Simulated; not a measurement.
## HgS (Cinnabar): converging the G0W0 gap

Aim: see how the G0W0 gap of HgS (Cinnabar) on PBE moves with empty bands and screening cutoff, and what each rung costs.

Main program and level: unnamed code; G0W0 on PBE, plane waves, PAW.

### Step 1. Starting point

The structure is trigonal, space group P3_221 (No. 154). The conventional cell has a = 4.145 Å, b = 4.145 Å, c = 9.496 Å, α = 90.00°, β = 90.00°, γ = 120.00°. Nearest to Hg lie 2 S at 2.37 Å. Nearest to S lie 2 Hg at 2.37 Å. Farther neighbours and most contacts between anions are not listed.

Coordinates:

```cif
data_structure
_symmetry_space_group_name_H-M 'P3_221'
_symmetry_Int_Tables_number 154
_cell_length_a 4.1450
_cell_length_b 4.1450
_cell_length_c 9.4960
_cell_angle_alpha 90.000
_cell_angle_beta 90.000
_cell_angle_gamma 120.000
_cell_volume 141.29
loop_
_atom_site_label
_atom_site_type_symbol
_atom_site_symmetry_multiplicity
_atom_site_Wyckoff_symbol
_atom_site_fract_x
_atom_site_fract_y
_atom_site_fract_z
_atom_site_occupancy
Hg1 Hg 3 a 0.71980 0.00000 0.66667 1
S1 S 3 b 0.48890 0.00000 0.16667 1
```

The cell and positions come from the Crystallography Open Database and are kept as given unless a step says otherwise. Spin-orbit coupling is left out unless a step names it. The default PAW set here is soft_2. Its files were made with PBE.

### Step 2. 149 empty bands, screening to 60 eV

G0W0 replaces the xc potential by the self-energy, built once from these orbitals. Only a window of levels is corrected, while the sums run over the empty bands that the input names.

Input file input.yaml:

```yaml
crystal:
  lattice:
    - [4.145, 0.0, 0.0]
    - [-2.0725, 3.5896752987, 0.0]
    - [0.0, 0.0, 9.496]
  atoms:
    - { symbol: Hg, position: [0.7198, 0.0, 0.6666666667] }
    - { symbol: Hg, position: [0.0, 0.7198, 0.3333333333] }
    - { symbol: Hg, position: [0.2802, 0.2802, 0.0] }
    - { symbol: S, position: [0.4889, 0.0, 0.1666666667] }
    - { symbol: S, position: [0.0, 0.4889, 0.8333333333] }
    - { symbol: S, position: [0.5111, 0.5111, 0.5] }
kpoints:
  mp_grid: { grid: [6, 6, 2] }
hamiltonian:
  xc: pbe
scf:
  occupations: { method: fixed }
gw:
  n_empty_bands: 149
  ecut_chi: 60
  qp_bands: [v2, c2]
  qp_kpoints: band_edges
  screening: { model: contour_deformation }
```

Run with:

```sh
$ dft run input.yaml --threads 3 --pin off --max-ram 92160MiB --backend cuda --events-out ev --progress --plain --runs-dir out --devices 1 --max-vram 13GiB  # rebuilt from the run's record
```

Numbers of over 12 decimals in the logs are rounded to 6 here.

Output:

```text
GPUs: using 1 of 1 available (devices: 1).
Engine: dft, x86_64-unknown-linux-gnu
Pseudopotentials: kind: paw
Pseudopotential: Hg, paw, valence charge 20, recommended cutoff 420 eV (normal), Hg.paw
Pseudopotential: S, paw, valence charge 6, recommended cutoff 420 eV (normal), S.paw
Functional definition: PBE
  parameter kappa = 0.804
  parameter beta = 0.066725
  exchange = pbe_x(kappa = kappa, mu = beta*pi^2/3)
  correlation = pbe_c(beta = beta)
device memory: the entry about to start is reckoned to put 2.1 GiB on a device that reports 34.7 GiB free (of which the cap on the GPU budget leaves the run 13.0 GiB)
GPU FFT provider: cuFFT
GPU libraries: cuBLAS 13.8.2, cuFFT 12.4.0, cuSOLVER 12.3.4
Crystal: 6 atoms, lattice volume = 141.293 Å³
Basis set: ecut = 420 eV, 2683 PW (Γ)
Bands: 47, of which v1, the nominal top of the filled ones, is band 39 counted from 1 (38 counted from 0)
Symmetry: 6 space group operations
Space group: P3221 (ITA 154), of the structure as read, at distance tolerance 5.2e-5 Å
k-points: 14 of 72 (time reversal used)
Non-local potential: Hg, projectors of the file, l = 0: 3, l = 1: 2, l = 2: 2, l = 3: 1
Non-local potential: S, projectors of the file, l = 0: 2, l = 1: 2, l = 2: 2
PAW form: soft (Blöchl's): semilocal exchange-correlation on the pseudo side does not see the compensation charge
PAW one-centre angular grid: Hg, 590 points (default); XC on 64 Gauss nodes
PAW one-centre angular grid: S, 110 points (default); XC on 64 Gauss nodes
Initial density: superposition of atomic densities (neutral atoms: chi_scale 0, normalization atom), corrected by the library's trained network
Initial wavefunctions: pseudopotential atomic-orbital guess
GPU buffer pool allocated for 57600 grid points (all kernels)
GPU transforms: local potential and band sums: pruned to the plane-wave sphere, on 27×27×64
Functional: x = pbe(κ = 0.804, μ = 0.219515), c = pbe(β = 0.066725)
SCF iter   1: F=—  HF=-44147.267623 eV  |F-HF|=—  |Δ(HF+E_count)|=         —  Δρ=1.48e-3  dr2=2.17e-3  ethr=1.77e-3  ⟨swp⟩=5.2  Hψ=2259  notcnv=0  defer=80
preconditioner: auto → Resta (q_TF=auto, 2.471 Å⁻¹)  ε∞=5.9  [insulator: Δε(μ)=1.446 eV  Ē_g=10.319 eV  n_scr=36 (ndim 8)  ℏωp=23.0 eV  f_vac=0.026  ε∞_Penn≈5.9]
SCF iter   2: F=—  HF=-44147.268455 eV  |F-HF|=—  |Δ(HF+E_count)|=   8.32e-4  Δρ=7.46e-4  dr2=4.47e-4  ethr=2.78e-6  ⟨swp⟩=2.2  Hψ=1226  notcnv=0  defer=81
SCF iter   3: F=—  HF=-44147.268752 eV  |F-HF|=—  |Δ(HF+E_count)|=   2.97e-4  Δρ=1.62e-4  dr2=3.12e-5  ethr=5.73e-7  ⟨swp⟩=2.0  Hψ=1016  notcnv=0  defer=81
SCF iter   4: F=—  HF=-44147.268769 eV  |F-HF|=—  |Δ(HF+E_count)|=   1.69e-5  Δρ=3.64e-5  dr2=2.02e-6  ethr=4.00e-8  ⟨swp⟩=2.0  Hψ=993  notcnv=0  defer=63
SCF iter   5: F=—  HF=-44147.268770 eV  |F-HF|=—  |Δ(HF+E_count)|=   1.19e-6  Δρ=1.13e-5  dr2=2.10e-7  ethr=2.58e-9  ⟨swp⟩=2.4  Hψ=973  notcnv=0  defer=65
SCF iter   6: F=-44147.268770 eV  HF=-44147.268770 eV  |F-HF|=1.22e-8  |Δ(HF+E_count)|=   1.15e-7  Δρ=3.28e-6  dr2=1.77e-8  ethr=1.28e-10  ⟨swp⟩=9.6  Hψ=2406  notcnv=0
SCF 1 converged in 6 iterations: F = -44147.268770 eV  dr2 = 1.77e-8
  greatest PAW one-centre occupation: 1.000 electrons in one spin orbital (limit 2), on the Hg atom at site 2 (counted from 0), in its partial waves of l = 0
device memory: the entry about to start is reckoned to put 2.6 GiB on a device that reports 34.7 GiB free (of which the cap on the GPU budget leaves the run 13.0 GiB)
NSCF: frozen V_eff on 14 k-points
the band table was solved once the SCF had ended and its energy, with any forces and stress, was formed, with the checks that follow a solve (2490 applications of the Hamiltonian). They found nothing against the state; the energy, forces and stress were not computed again (output.eigenvalues in the input reference)
device memory: the entry about to start is reckoned to put 4.4 GiB on a device that reports 34.8 GiB free (of which the cap on the GPU budget leaves the run 13.0 GiB)
NSCF: frozen V_eff on 14 k-points
G₀W₀ screening: q 1/14
[... further progress lines ...]
SCF converged after 6 iterations
Free energy (F): -44147.268770 eV
Harris-Foulkes:  -44147.268770 eV  (|F-HF|=1.22e-8)
Internal energy: -44147.268770 eV  (E = F + TS)
E sigma→0 (E₀):  -44147.268770 eV
Fermi energy:    8.896247 eV
--- Per-component energies (eV) ---
  E_band       = -1423.330214
  E_kinetic    = 2130.991884
  E_local      = -9767.180725  (includes V_loc(G=0)·N_el)
  E_nonlocal   = 303.546440
  E_hartree    = 4147.630843
  E_xc         = -952.221126
  E_vxc        = -1048.668345  (∫ρ·V_xc dr)
  E_paw        = -31633.418946  (= ΣΔE_a)
  E_vpaw       = -1337.276386  (= ΣTr[D̂ρ^β])
  E_aug_tail   = 0.002792  (compensation charges beyond the density's cutoff)
  E_ewald      = -8376.619933
  E_smearing   = -0.000000  (= −TS)
  E_closure    = 0.000000  (closes the sum)
  Σ components = -44147.268770   (vs F -44147.268770, Δ=0.00e0)
--- Band table (eV; the first three rows and the last of 14) ---
  k-point 0: bands = [... 35 lower, 7.5245, 8.5769, 8.8962, 8.8962, 10.3439, 12.2862, 12.2862, 13.8297, ... 4 higher]
  k-point 1: bands = [... 35 lower, 7.6170, 8.8240, 8.8924, 8.8924, 11.2644, 11.2644, 11.9394, 13.7470, ... 4 higher]
  k-point 2: bands = [... 35 lower, 7.8145, 8.1465, 8.5328, 8.7850, 10.8532, 12.4508, 12.7858, 13.1972, ... 4 higher]
  k-point 13: bands = [... 35 lower, 6.8923, 6.9642, 6.9642, 8.3446, 11.6700, 12.3247, 12.3247, 13.8640, ... 4 higher]
--- G₀W₀: contour deformation, 7 samples at zero and on the imaginary axis and 1 off it, 72 q-points, 149 empty bands' worth ---
  eigenvalues of the whole cell's RPA ε∞ on this k-mesh (on a slab, of 1 + 4πα/V) = 7.3592, 7.3592, 9.6545; static W/v taken at q = 0 is 0.121095
  bands read: the sum over 188 bands ends inside a degenerate multiplet in 2 slots, whose members it reads at an even weight; the widest, k=1: bands 188 to 189 (counted from 1) at 1/2 each
  gw.qp_kpoints: band_edges: 13 of 14 stored k-points solved, in 1 pass; an edge of the gap read off the rows below is read off those points alone
    valence top: of the k-points left out ik 13 came nearest to being solved in a further pass, in band 39 (counted from 1, as in the quasiparticle table): it holds the edge there only if its correction is more favourable than any solved in that band by at least 0.552 eV; those differ by 0.072 eV
    conduction bottom: of the k-points left out ik 13 came nearest to being solved in a further pass, in band 40 (counted from 1, as in the quasiparticle table): it holds the edge there only if its correction is more favourable than any solved in that band by at least 1.246 eV; those differ by 0.212 eV
    ik  band        ε_KS         Σx   Σc(E_QP)       V_xc       Z   E_QP_lin       E_QP  E_QP is
     0    38      8.8962   -20.6559     2.6362   -17.8501  0.7519     8.7262     8.7267  root
     0    39      8.8962   -20.6559     2.6362   -17.8501  0.7519     8.7262     8.7267  root
     0    40     10.3439   -15.3534    -2.4444   -18.3800  0.7807    10.9295    10.9261  root
     0    41     12.2862    -9.8380    -3.5504   -13.8613  0.7862    12.7627    12.7590  root
     1    38      8.8924   -20.9159     2.6481   -18.0933  0.7530     8.7175     8.7179  root
     1    39      8.8924   -20.9159     2.6481   -18.0933  0.7530     8.7175     8.7179  root
     1    40     11.2644   -13.4965    -3.1870   -17.3633  0.7768    11.9508    11.9442  root
     1    41     11.2644   -13.4965    -3.1870   -17.3633  0.7768    11.9508    11.9442  root
     2    38      8.5328   -20.2767     2.7553   -17.3102  0.7475     8.3209     8.3217  root
     2    39      8.7850   -20.2840     2.5953   -17.5081  0.7520     8.6038     8.6043  root
     2    40     10.8532   -13.3498    -3.0199   -17.0000  0.7803    11.4884    11.4835  root
     2    41     12.4508   -11.6679    -3.8567   -16.2952  0.7639    13.2345    13.2214  root
     3    38      8.4414   -19.7761     2.8118   -16.7474  0.7432     8.2236     8.2245  root
     3    39      8.8215   -20.8684     2.5988   -18.0864  0.7547     8.6378     8.6383  root
     3    40     11.5596   -13.0112    -3.3871   -17.1123  0.7745    12.2821    12.2736  root
     3    41     11.6764   -12.8866    -3.3886   -16.9810  0.7725    12.3901    12.3821  root
     4    38      8.2773   -20.5522     2.7942   -17.5241  0.7478     8.0424     8.0434  root
     4    39      8.4926   -19.8679     2.6359   -17.0131  0.7498     8.2728     8.2737  root
     4    40     11.2462   -11.6868    -3.2822   -15.5983  0.7811    11.8811    11.8754  root
     4    41     11.9609   -11.3844    -3.5932   -15.6495  0.7748    12.6410    12.6328  root
     5    38      8.1213   -19.3666     2.8124   -16.3144  0.7410     7.8803     7.8815  root
     5    39      8.4506   -20.3695     2.6625   -17.4822  0.7515     8.2249     8.2258  root
     5    40     11.1861   -12.0867    -3.2834   -16.0162  0.7826    11.8380    11.8323  root
     5    41     11.7053   -10.9662    -3.4832   -15.0969  0.7787    12.3594    12.3527  root
[...]
11    38      7.8508   -19.8449     2.7985   -16.7789  0.7438     7.5818     7.5833  root
    11    39      8.4112   -20.0713     2.5930   -17.2602  0.7528     8.1923     8.1931  root
    11    40     11.3641   -11.1542    -3.3870   -15.1715  0.7830    12.0001    11.9944  root
    11    41     11.7580   -11.4664    -3.4591   -15.6076  0.7749    12.4480    12.4401  root
    12    38      8.1071   -20.1181     2.6564   -17.2394  0.7501     7.8839     7.8848  root
    12    39      8.1071   -20.1181     2.6564   -17.2394  0.7501     7.8839     7.8848  root
    12    40     11.3863   -10.5170    -3.5067   -14.6247  0.7897    11.9923    11.9873  root
    12    41     11.7091   -10.4553    -3.5763   -14.6674  0.7805    12.3515    12.3448  root
```

The job ended after 20 s (1 × NVIDIA H100 80GB HBM3 (shared by 6 runs) with 3 threads of AMD EPYC 7R13 (Zen 3), shared host; peak memory 1.3 GiB).

In the SCF lines HF is the Harris–Foulkes energy and dr2 the Hartree energy of the density residual, in eV; the loop may stop once dr2 is under the threshold and the program's other checks hold. Hψ counts applications of the Hamiltonian.

This step gave:

| Property | Result |
| --- | --- |
| bands summed | 188 |
| RPA ε∞ on this mesh (eigenvalues) | 7.359, 7.359, 9.654 |
| plane waves in the screening matrix | 149 |
| q-points in the mesh | 72 |
| G0W0 gap on the mesh | 2.199 eV |
| k of the valence top | 0, 0, 0 |
| k of the conduction bottom | 0, 0, 0 |
| starting gap on the mesh | 1.448 eV |
| Z at the valence top | 0.7519 |
| Z at the conduction bottom | 0.7807 |
| least direct G0W0 gap on the computed points | 2.199 eV |

The gap on the mesh goes from 1.45 eV to 2.20 eV, a correction of +0.75 eV. Between the two edge states, bare exchange in place of the xc potential would open the gap by 5.83 eV, and correlation takes back 5.08 eV.

### Step 3. 421 empty bands, screening to 120 eV

Another rung: the empty bands reach about as high as the screening cutoff, so the two stay in balance.

input.yaml: that of step 2 with these lines changed.

```diff
@@ -19,4 +19,4 @@
 gw:
-  n_empty_bands: 149
-  ecut_chi: 60
+  n_empty_bands: 421
+  ecut_chi: 120
   qp_bands: [v2, c2]
```

Output:

```text
GPUs: using 1 of 1 available (devices: 1).
[...]
GPU FFT provider: cuFFT
GPU libraries: cuBLAS 13.8.2, cuFFT 12.4.0, cuSOLVER 12.3.4
Crystal: 6 atoms, lattice volume = 141.293 Å³
Basis set: ecut = 420 eV, 2683 PW (Γ)
Bands: 47, of which v1, the nominal top of the filled ones, is band 39 counted from 1 (38 counted from 0)
Symmetry: 6 space group operations
[...]
k-points: 14 of 72 (time reversal used)
[...]
GPU buffer pool allocated for 57600 grid points (all kernels)
[...]
SCF iter   1: F=—  HF=-44147.267623 eV  |F-HF|=—  |Δ(HF+E_count)|=         —  Δρ=1.48e-3  dr2=2.17e-3  ethr=1.77e-3  ⟨swp⟩=5.2  Hψ=2259  notcnv=0  defer=80
[...]
SCF iter   6: F=-44147.268770 eV  HF=-44147.268770 eV  |F-HF|=1.22e-8  |Δ(HF+E_count)|=   1.15e-7  Δρ=3.28e-6  dr2=1.77e-8  ethr=1.28e-10  ⟨swp⟩=9.6  Hψ=2406  notcnv=0
SCF 1 converged in 6 iterations: F = -44147.268770 eV  dr2 = 1.77e-8
[...]
NSCF: frozen V_eff on 14 k-points
[...]
G₀W₀ screening: q 1/14
[... further progress lines ...]
SCF converged after 6 iterations
Free energy (F): -44147.268770 eV
[...]
Internal energy: -44147.268770 eV  (E = F + TS)
E sigma→0 (E₀):  -44147.268770 eV
Fermi energy:    8.896247 eV
[...]
--- Band table (eV; the first three rows and the last of 14) ---
  k-point 0: bands = [... 35 lower, 7.5245, 8.5769, 8.8962, 8.8962, 10.3439, 12.2862, 12.2862, 13.8297, ... 4 higher]
  k-point 1: bands = [... 35 lower, 7.6170, 8.8240, 8.8924, 8.8924, 11.2644, 11.2644, 11.9394, 13.7470, ... 4 higher]
  k-point 2: bands = [... 35 lower, 7.8145, 8.1465, 8.5328, 8.7850, 10.8532, 12.4508, 12.7858, 13.1972, ... 4 higher]
  k-point 13: bands = [... 35 lower, 6.8923, 6.9642, 6.9642, 8.3446, 11.6700, 12.3247, 12.3247, 13.8640, ... 4 higher]
[...]
0    38      8.8962   -20.6559     2.2851   -17.8501  0.7459     8.3709     8.3756  root
     0    39      8.8962   -20.6559     2.2851   -17.8501  0.7459     8.3709     8.3756  root
     0    40     10.3439   -15.3534    -2.7702   -18.3800  0.7750    10.6008    10.6002  root
     0    41     12.2862    -9.8380    -3.8236   -13.8613  0.7828    12.4864    12.4858  root
     1    38      8.8924   -20.9159     2.2930   -18.0933  0.7469     8.3580     8.3628  root
     1    39      8.8924   -20.9159     2.2930   -18.0933  0.7469     8.3580     8.3628  root
     1    40     11.2644   -13.4965    -3.5236   -17.3633  0.7713    11.6092    11.6076  root
     1    41     11.2644   -13.4965    -3.5236   -17.3633  0.7713    11.6092    11.6076  root
[...]
12    38      8.1071   -20.1181     2.3241   -17.2394  0.7446     7.5464     7.5526  root
    12    39      8.1071   -20.1181     2.3241   -17.2394  0.7446     7.5464     7.5526  root
    12    40     11.3863   -10.5170    -3.8129   -14.6247  0.7860    11.6822    11.6811  root
    12    41     11.7091   -10.4553    -3.8843   -14.6674  0.7765    12.0385    12.0369  root
```

Wall time 41 s (1 × NVIDIA H100 80GB HBM3 (shared by 6 runs) with 3 threads); peak memory 1.8 GiB; 70 s of CPU time.

This step gave:

```yaml
bands_summed: 460
rpa_eps_infinity_on_this_mesh_eigenvalues: 7.301, 7.301, 9.547
plane_waves_in_the_screening_matrix: 425
q_points_in_the_mesh: 72
g0w0_gap_on_the_mesh: 2.225 eV
k_of_the_valence_top: 0, 0, 0
k_of_the_conduction_bottom: 0, 0, 0
starting_gap_on_the_mesh: 1.448 eV
z_at_the_valence_top: 0.7459
z_at_the_conduction_bottom: 0.7750
least_direct_g0w0_gap_on_the_computed_points: 2.225 eV
```

Against the run with 6×6×2 mesh, 149 empty bands, screening to 60 eV, the gap moves by +0.03 eV.

### Step 4. 907 empty bands, screening to 200 eV

input.yaml: that of step 3 with these lines changed.

```diff
@@ -19,4 +19,4 @@
 gw:
-  n_empty_bands: 421
-  ecut_chi: 120
+  n_empty_bands: 907
+  ecut_chi: 200.0
   qp_bands: [v2, c2]
```

Output:

```text
GPUs: using 1 of 1 available (devices: 1).
[...]
GPU FFT provider: cuFFT
GPU libraries: cuBLAS 13.8.2, cuFFT 12.4.0, cuSOLVER 12.3.4
Crystal: 6 atoms, lattice volume = 141.293 Å³
Basis set: ecut = 420 eV, 2683 PW (Γ)
Bands: 47, of which v1, the nominal top of the filled ones, is band 39 counted from 1 (38 counted from 0)
Symmetry: 6 space group operations
[...]
k-points: 14 of 72 (time reversal used)
[...]
1    41     11.2644   -13.4965    -3.6903   -17.3633  0.7701    11.4413    11.4409  root
[...]
12    38      8.1071   -20.1181     2.1634   -17.2394  0.7434     7.3811     7.3918  root
    12    39      8.1071   -20.1181     2.1634   -17.2394  0.7434     7.3811     7.3918  root
    12    40     11.3863   -10.5170    -3.9477   -14.6247  0.7851    11.5466    11.5463  root
    12    41     11.7091   -10.4553    -4.0236   -14.6674  0.7756    11.8982    11.8976  root
[key lines of the parts left out:]
SCF converged after 6 iterations
Free energy (F): -44147.268770 eV
Fermi energy:    8.896247 eV
```

The job ended after 2.7 min (1 × NVIDIA H100 80GB HBM3 (shared by 6 runs) with 3 threads; peak memory 3.5 GiB).

This step gave:

```
bands summed                                 : 946
RPA ε∞ on this mesh (eigenvalues)            : 7.292, 7.292, 9.527
plane waves in the screening matrix          : 897
G0W0 gap on the mesh                         : 2.235 eV
k of the valence top                         : 0, 0, 0
k of the conduction bottom                   : 0, 0, 0
starting gap on the mesh                     : 1.448 eV
least direct G0W0 gap on the computed points : 2.235 eV
```

Against the run with 6×6×2 mesh, 421 empty bands, screening to 120 eV, the gap moves by +0.011 eV.

(Continued in part 2 of 2.)

[Paths, hosts, dates, memory and timing lines, banners, echoed tables and standing remarks are left out of the program output.]

[Logs are printed without paths, hosts, clocks, repeated set-up lines and the standing remarks that a program may print on its own settings, such as how far it seeks lower states.]

[Runs of the session that timed out or met a known fault of the program may be left out.]

[Cells called generated may have been cut or substituted from an entry of the Crystallography Open Database or the Materials Project.]

[Hosts, paths, dates, database ids (printed as entryN), source tags and the programs' standing remarks are cut or masked in the printed files.]
